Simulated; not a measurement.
# In_Li (+1) in a 54-atom cell of LiF (Fm-3m), part 2 of 2

Aim: the structure, spin and electronic states of In_Li in LiF (Fm-3m) with charge +1. The model is a cell of 54 host atoms with 1 Li taken out and 1 In put in.

Plane-wave PAW DFT, PBEsol; relaxation and single points of a defect supercell at fixed charge in a uniform background.

So far: Starting point; Relaxation, PBEsol.

## (3) Single point on the relaxed structure

Level of this step: plane-wave PAW DFT, PBEsol; single point of a charged defect supercell on the structure relaxed with PBEsol; PAW set soft_1.

The relaxed structure is kept and the sampling changed to a 2×2×2 shifted mesh. This run also reports how far each state near the gap is spread, and the spin density at the nuclei.

The sampling is now a 2×2×2 shifted mesh.

The input, qp1_M1.point/input.yaml:

```yaml
crystal:
  checkpoint: "../qp1_M1.relax.run"
  host: checkpoint
total_charge: 1
basis:
  ecutwfc: 420
  xc_grid: 2
hamiltonian:
  xc: pbesol
  pseudopotentials: { kind: paw, paw: { folder: soft_1 }, xc_functional: pbe }
kpoints:
  mp_grid: { grid: [2, 2, 2], shift: [0.5, 0.5, 0.5] }
magnetization:
  spin_polarized: true
  initial_magnetization: 1
  spin_locking: { lock_magnetization: hard }
scf:
  occupations: { method: fermi_dirac, width: 0.01 }
  max_iter: 100
output:
  forces: true
  eigenvalues: true
  charged_corrections:
    epsilon: 2.09
    static_epsilon: 9.46
    defect_position: [0.666667, 0.666667, 0.333333]
  eigenstates: { localisation: true }
  populations: true
  efg: {}
  band_densities: [{ bands: [v1, v1] }, { bands: [c1, c1] }]
  write_density: true
  write_potential: true
  volumetric_format: npy
  elf: true
checkpoint:
  read: "../qp1_M1.relax.run"
  write: "../qp1_M1.point.run"
  compress: false
  write_wavefunctions: false
  write_every: 100000
```

On the command line:

```sh
$ dft run input.yaml --threads 4 --pin off --max-ram 7536MiB --backend cpu --events-out ev --progress --plain --runs-dir out
```

Numbers of over 12 decimals in the logs are rounded to 6 here.

The program printed:

```text
[...]
crystal.checkpoint: the structure is that of <dir>, a `relax` run, at its step 5: its result, under pbesol at a charge of 1 e; 54 atoms read, 0 with a starting moment; crystal.structure_sha256 for this input is
In: output.efg is read without spin–orbit coupling, which moves field gradients at and beside such atoms by some per cent and up to a factor of two; PAW files take it under magnetization.noncollinear and magnetization.spin_orbit
[...]
Crystal: 54 atoms, lattice volume = 434.138 Å³
Basis set: ecut = 420 eV, 8441 PW (Γ), exchange–correlation on 120×120×120 points (8 copies of the dense FFT grid, shifted against one another)
Bands: 194, of which v1, the nominal top of the filled ones, is band 140 counted from 1 (139 counted from 0)
Symmetry: 1 space group operations
[...]
k-points: 4 of 8 (time reversal used)
[...]
Starting moments: Σ|m| = 1 μB on 54 of 54 sites; this step starts from the density that it was given
[...]
SCF iter   6: F=-32499.731005 eV  HF=-32499.731005 eV  |F-HF|=2.16e-8  |Δ(HF+E_count)|=   2.07e-8  Δρ=1.79e-6 (↑1.79e-6 ↓1.71e-6)  dr2=3.46e-8  dr2_m=4.15e-10  M=1.000 μB ∫|m|=1.064 μB  ethr=3.58e-11  ⟨swp⟩=6.4  Hψ=6495  notcnv=0
SCF 1 converged in 6 iterations: F = -32499.731005 eV  dr2 = 3.46e-8
[...]
SCF converged after 6 iterations
Stability checked in part: among states of this total moment the steps that led to this state did not find it unstable. No probe was made; neither looks for a lower state of another moment (fixed_total_moment; see scf.lower_state_search)
Magnetization: 1.0000 μB (140.0000 up, 139.0000 down)
Absolute magnetization: 1.0347 μB (∫|ρ↑−ρ↓|, with the PAW one-centre terms)
[...]
Per-site moments (μB) at R_I (Å): [(0.00143741, 0.773190), (0.000753514, 0.792429), (6.674070151039859e-5, 0.825202), [... 51 left out ...]
Free energy (F): -32499.731005 eV
[...]
Internal energy: -32499.731005 eV  (E = F + TS)
E sigma→0 (E₀):  -32499.731005 eV
Fermi energy:    6.739724 (↑ 8.540313, ↓ 4.279493) eV
[...]
--- Forces (eV/Å), atoms counted from 1 ---
  atom   1  Li     0.00137183     0.00014426    -0.00324688
  atom   2  F     -0.00149873    -0.00141417     0.00079487
  [... 18 atoms left out ...]
  atom  21  Li    -0.00709572     0.00669981    -0.00006612
  [... 6 atoms left out ...]
  atom  28  F      0.01736344     0.02292652    -0.01549854
  [... 3 atoms left out ...]
  atom  32  F     -0.00063226    -0.01791922     0.02155556
  atom  33  Li     0.00098077     0.00651460     0.00650788
  atom  34  F      0.01869862     0.00147098    -0.01874979
  [... 9 atoms left out ...]
  atom  44  F     -0.01688511    -0.00084492     0.01673745
  [... 1 atom left out ...]
  atom  46  F      0.00094928     0.01706676    -0.02383440
  [... 2 atoms left out ...]
  atom  49  Li     0.00457955     0.00568276     0.00179284
  atom  50  F     -0.01663347    -0.02267571     0.01716736
  atom  51  In    -0.00087328    -0.00005751     0.00187552
  [... 3 atoms left out ...]
  max |Σ_I F_I| component: 3.61e-7 eV/Å
--- PAW observables at the nuclei: V_zz in 10²¹ V/m², potentials from the cell's mean, atoms counted from 1 ---
  [... 40 lines on atoms farther from the defect left out ...]
  atom  21  Li V_zz =    +0.094137   η = 0.1490   by run symmetry: allowed
            electrostatic potential = -167.487246 V   contact ρ = 93.014025 e/Å³   contact ρ_s (e/Å³): all electrons +0.008838, valence +0.008743
  [... 12 lines on atoms farther from the defect left out ...]
  atom  28  F  V_zz =    +3.111304   η = 0.0028   by run symmetry: allowed
[...]
atom  32  F  V_zz =    +3.114442   η = 0.0013   by run symmetry: allowed
[...]
atom  33  Li V_zz =    +0.092432   η = 0.2177   by run symmetry: allowed
[...]
atom  34  F  V_zz =    +3.117346   η = 0.0022   by run symmetry: allowed
[...]
atom  44  F  V_zz =    +3.114506   η = 0.0028   by run symmetry: allowed
[...]
atom  46  F  V_zz =    +3.114665   η = 0.0012   by run symmetry: allowed
[...]
atom  49  Li V_zz =    +0.093732   η = 0.1616   by run symmetry: allowed
[...]
atom  50  F  V_zz =    +3.115658   η = 0.0022   by run symmetry: allowed
[...]
atom  51  In V_zz =    +0.203644   η = 0.9369   by run symmetry: allowed
[...]
--- Charged-cell corrections in eV (Makov–Payne, q = +1.000 e, ε = 2.090 of the electrons, 9.460 with the ions) ---
[...]
E_corr1          = +1.314032  (monopole, q²α_M/2εL)
  F Makov-Payne    = n/a  (the rows are of the electrons' constant alone; dft place-levels tells what screens the charge)
[...]
--- Band table (eV; the first three rows and the last of 8) ---
[...]
[... further k-points left out ...]
--- Löwdin populations: 54 sites ---
  site symbol       q [e]    m [muB]
     0     Li      2.2158     0.0015
     1      F      7.7174     0.0012
  [... 18 atoms left out ...]
    20     Li      2.2125     0.0076
  [... 6 atoms left out ...]
    27      F      7.6061     0.0540
  [... 3 atoms left out ...]
    31      F      7.6061     0.0538
    32     Li      2.2126     0.0076
    33      F      7.6060     0.0539
  [... 9 atoms left out ...]
    43      F      7.6061     0.0539
  [... 1 atom left out ...]
    45      F      7.6061     0.0539
  [... 2 atoms left out ...]
    48     Li      2.2126     0.0077
    49      F      7.6062     0.0537
    50     In     12.2246     0.5360
  [... 3 atoms left out ...]
  spilling = 0.005537 (of n_electrons = 279.000000)
--- Band densities, each state counted as filled ---
  window                                       electrons  max residual (eV)  cut levels
  bands: [v1, v1]                    1.000000 + 1.000000             2.8e-4           0
  bands: [c1, c1]                    1.000000 + 1.000000             3.1e-4           0
```

The job ended after 63 s (4 threads of Arm Neoverse V1, shared host; peak memory 2 GiB; 3.9 min of CPU time).

The column dr2 measures how far the density is from self-consistency, as an energy; F and HF (Harris–Foulkes) agree once it is small.

Under PBEsol at a 2×2×2 shifted mesh the largest force component on this structure is 0.02 eV/Å.

States next to the filling edge at the first k-point, on the run's own zero (eigenstates.tsv). The participation number counts the atoms that a state is spread over, of 54; bands count from 0.

```tsv
spin	band	energy (eV)	occupation	participation	largest share on	share
down	133	1.487	1.00	16.8	F30	0.12
down	134	1.488	1.00	16.7	F8	0.11
down	135	1.534	1.00	19.5	F4	0.09
down	136	1.535	1.00	19.5	F42	0.08
down	137	1.614	1.00	24.8	F26	0.06
down	138	1.615	1.00	24.3	F52	0.06
down	139	6.930	0.00	5.7	In51	0.37
down	140	10.851	0.00	16.9	In51	0.18
down	141	11.010	0.00	12.4	In51	0.22
down	142	11.042	0.00	12.6	In51	0.21
down	143	11.600	0.00	48.8	F6	0.04
up	134	1.479	1.00	21.1	F20	0.06
up	135	1.528	1.00	18.6	F2	0.08
up	136	1.528	1.00	18.6	F42	0.09
up	137	1.606	1.00	23.9	F26	0.06
up	138	1.607	1.00	23.5	F52	0.07
up	139	6.465	1.00	5.7	In51	0.37
up	140	10.549	0.00	13.5	In51	0.21
up	141	10.659	0.00	10.9	In51	0.24
up	142	10.694	0.00	11.1	In51	0.24
up	143	11.563	0.00	48.8	F6	0.04
up	144	12.288	0.00	38.9	F26	0.04
```

Under PBEsol at the first k-point of a 2×2×2 shifted mesh, the highest filled state is spin up, spread over 6 of 54 atoms, and the lowest empty one, 0.46 eV above it, is spin down, spread over 6 of 54 atoms.

Löwdin populations of the atoms near the centre, and their excess over far atoms of the same element, which can also hold differences between inequivalent host sites (the log counts sites from 0):

```tsv
atom	distance from the centre (Å)	electrons	excess
In51	0.00	12.225	-
F32	2.19	7.606	-0.111
F28	2.19	7.606	-0.111
F34	2.19	7.606	-0.111
F44	2.19	7.606	-0.111
F50	2.19	7.606	-0.111
F46	2.20	7.606	-0.111
Li33	2.95	2.213	-0.004
```

The largest moments in the atoms' spheres: In51 0.17, F28 0.06, F46 0.06, F34 0.06, F44 0.06, F32 0.06 μB.

Contact couplings A = (2/3) μ0 ge μB gN μN ρs / (2S h), for each element's most abundant magnetic isotope:

```tsv
atom	isotope	distance from the centre (Å)	contact spin density (e/Å³)	A (MHz)
In51	115In	0.00	98.4	14366.6
F28	19F	2.19	1.19	744.8
F46	19F	2.20	1.19	743.0
F34	19F	2.19	1.19	742.7
F44	19F	2.19	1.19	742.5
F32	19F	2.19	1.19	742.1
F50	19F	2.19	1.19	739.8
F30	19F	3.45	0.0399	24.9
F54	19F	3.45	0.0393	24.5
F40	19F	3.45	0.0392	24.4
```

Spin density in the ac plane at fractional y = 0.667, through the centre, with atoms of Li and In within 0.45 Å of it.

Values in units of 1e-2 e/Å³, 13 rows by 16 columns, each cell a mean:
```
 0.0  0.0  0.0  0.0  0.0  0.0  0.0  0.0  0.0  0.0  0.0  0.0  0.0  0.0  0.0  0.0
 0.0  0.0  0.0  0.0  0.0  0.0  0.0  0.0  0.0  0.0  0.0  0.0  0.0  0.0  0.0  0.0
 0.0  0.0  0.0  0.0  0.0  0.0  0.0  0.0  0.0  0.0  0.0  0.0  0.0  0.0  0.0  0.0
 0.0  0.0  0.0  0.0  0.0  0.0  0.0  0.0  0.0  0.0  0.0  0.0  0.0  0.0  0.0  0.0
 0.0  0.0  0.0  0.0  0.0  0.0  0.1  0.1  0.1  0.1  0.1  0.0  0.0  0.0  0.0  0.0
 0.0  0.0  0.0  0.0  0.0  0.0  0.2  0.5  0.7  0.8  0.6  0.2  0.1  0.0  0.0  0.0
 0.0  0.0  0.0  0.0  0.0  0.0  0.2  1.2  3.1  4.4  3.8  1.9  0.4  0.1  0.0  0.0
 0.0  0.0  0.0  0.0  0.0  0.0  0.2  1.4  4.9  5.0  2.2  4.8  2.9  0.6  0.1  0.0
 0.0  0.0  0.0  0.0  0.0  0.0  0.1  0.8  3.6  4.4 -6.1 -3.1  5.4  2.4  0.5  0.1
 0.0  0.0  0.0  0.0  0.0  0.0  0.0  0.2  1.0  4.0  4.1  2.0  5.8  3.6  0.8  0.1
 0.0  0.0  0.0  0.0  0.0  0.0  0.0  0.0  0.1  0.7  2.6  4.3  4.3  2.6  0.8  0.1
 0.0  0.0  0.0  0.0  0.0  0.0  0.0  0.0  0.0  0.1  0.4  0.7  0.9  0.7  0.4  0.1
 0.0  0.0  0.0  0.0  0.0  0.0  0.0  0.0  0.0  0.0  0.0  0.1  0.1  0.1  0.1  0.1
```
Columns run along a (8.5 Å), rows up along c (8.5 Å). Atoms in or near the plane, at fractional coordinates: Li at (0.02, 0.99), Li at (0.02, 0.33), Li at (0.00, 0.67), Li at (0.33, 0.00), Li at (0.32, 0.33), Li at (0.32, 0.68), Li at (0.67, 0.99), In at (0.67, 0.33), Li at (0.67, 0.68).

ELF in the ac plane at fractional y = 0.667, through the centre, with atoms of Li and In within 0.45 Å of it. It is the smooth field of the valence electrons, not physical close to the nuclei.

Values, 13 rows by 16 columns, each cell a mean:
```
0.68 0.27 0.06 0.11 0.09 0.48 0.32 0.04 0.11 0.07 0.47 0.59 0.04 0.10 0.09 0.15
0.04 0.05 0.06 0.19 0.14 0.03 0.05 0.05 0.14 0.18 0.05 0.05 0.05 0.10 0.20 0.09
0.05 0.17 0.15 0.05 0.05 0.03 0.13 0.18 0.07 0.05 0.03 0.08 0.20 0.10 0.05 0.04
0.33 0.07 0.11 0.04 0.46 0.54 0.07 0.11 0.07 0.11 0.67 0.28 0.08 0.10 0.04 0.45
0.81 0.15 0.05 0.06 0.21 0.70 0.23 0.03 0.05 0.04 0.48 0.60 0.04 0.06 0.05 0.37
0.07 0.04 0.07 0.20 0.11 0.04 0.03 0.04 0.10 0.09 0.04 0.04 0.03 0.12 0.19 0.07
0.05 0.15 0.10 0.08 0.09 0.04 0.08 0.10 0.14 0.18 0.16 0.10 0.09 0.06 0.10 0.07
0.16 0.11 0.16 0.04 0.18 0.15 0.05 0.11 0.19 0.21 0.15 0.20 0.14 0.08 0.03 0.17
0.89 0.23 0.04 0.03 0.46 0.88 0.19 0.05 0.15 0.19 0.02 0.06 0.22 0.11 0.04 0.40
0.23 0.12 0.07 0.17 0.09 0.24 0.10 0.04 0.10 0.17 0.19 0.14 0.23 0.15 0.09 0.04
0.05 0.10 0.07 0.14 0.13 0.04 0.09 0.08 0.07 0.09 0.12 0.17 0.18 0.12 0.10 0.06
0.04 0.16 0.17 0.04 0.05 0.05 0.10 0.19 0.08 0.03 0.03 0.06 0.11 0.09 0.03 0.03
0.58 0.09 0.06 0.03 0.36 0.77 0.18 0.06 0.05 0.12 0.69 0.28 0.04 0.05 0.03 0.43
```
Columns run along a (8.5 Å), rows up along c (8.5 Å). Atoms in or near the plane, at fractional coordinates: Li at (0.02, 0.99), Li at (0.02, 0.33), Li at (0.00, 0.67), Li at (0.33, 0.00), Li at (0.32, 0.33), Li at (0.32, 0.68), Li at (0.67, 0.99), In at (0.67, 0.33), Li at (0.67, 0.68).

Electrostatic potential energy in the ac plane at fractional y = 0.667, through the centre, with atoms of Li and In within 0.45 Å of it. With pseudopotentials it is smooth inside the atoms' cores, unlike the true potential.

Ten even steps from '0' (-32 eV) to '9' (8 eV), each cell a mean:
```
015999841279997202799984
436899985579999644799998
878999999899999987899999
999999999999999999999999
999999899999999999999999
899998657999986578999977
379997313799985126999852
048998400489996103799951
127999742489998523799984
557999986789999876899998
989999999999999999999999
999999999999988899999999
999999999999865678999999
799998778999741136899987
369997425899730002699963
027998401589850000279972
115899621489972000168985
656899975589996200158998
988999998899999743468999
999999999999999988789999
999999999999999999999999
899999778999998889999988
479998524799986458999974
037999510489985115899962
```
Columns run along a (8.5 Å; values clipped at the 3rd and 97th percentile), rows up along c (8.5 Å). Atoms in or near the plane, at fractional coordinates: Li at (0.02, 0.99), Li at (0.02, 0.33), Li at (0.00, 0.67), Li at (0.33, 0.00), Li at (0.32, 0.33), Li at (0.32, 0.68), Li at (0.67, 0.99), In at (0.67, 0.33), Li at (0.67, 0.68).

From the caveats of place-levels on the PBEsol run of this state at a 2×2×2 shifted mesh, each cut to its opening words:

- charge +1 (1 μB): its alignment with the host at atomic sites is doubtful: the cell is too small to show whether the defect's potential has decayed: take a larger one

## (4) Results

- charge: +1
- total moment: 1.00 μB, locked in the input
- energy gained in the first finished relaxation of this state as set up: 2.84 eV, from the randomly displaced start
- largest displacement from the ideal sites: 0.19 Å
- neighbours of In51: F 2.19, F 2.19, F 2.19, F 2.19, F 2.19, F 2.19 Å
- correction by place-levels, image charge and alignment (PBEsol): 0.92 eV
- move of In51 off its site: 0.00 Å
- highest filled state at the first k-point: spin up, spread over 6 of 54 atoms
- lowest empty state at the first k-point: 0.46 eV above it, spin down, spread over 6 of 54 atoms
- largest contact hyperfine coupling: 14367 MHz (115In, In51)

At charge +1 the cell relaxes by 2.84 eV from its start (a figure that depends in part on that start) in its first finished relaxation; after the last one (PBEsol) atoms stand up to 0.19 Å from the ideal sites; at the first k-point the highest filled state is spread over 6 of 54 atoms and the lowest empty one lies 0.46 eV above it. place-levels (PBEsol) holds charge +1 at 1 μB, and puts (+2/+1) at 4.52 eV and (+1/0) at 4.64 eV above the valence top, with a gap of 9.06 eV. The energy fell by 2.842 eV from the randomly displaced start; against the sites as typed, F28 ends farthest off, by 0.19 Å, once the mean shift is taken out. Against a neutral run at the same places, place-levels reads the difference in charge as narrow (1.12 Å where it is widest against the cell, wide from 1.20 Å); the carrier so read can be that of either run. Limits: the images are only 8.5 Å apart; PBEsol makes the gap too small and tends to spread out bound carriers; spin–orbit coupling, which can matter with heavy atoms, is left out.

[Logs are printed without paths, hosts, clocks, repeated set-up lines and the standing remarks that a program may print on its own settings, such as how far it seeks lower states.]

[Hosts, paths, dates, database ids (printed as entryN), source tags and the programs' standing remarks are cut or masked in the printed files.]

[A defect's name tells the site on which it was built; relaxed atoms can leave that site.]

[For some hosts the program warned that the k-mesh of the response run may be too coarse for force constants and the static dielectric constant; such warnings are not shown here.]
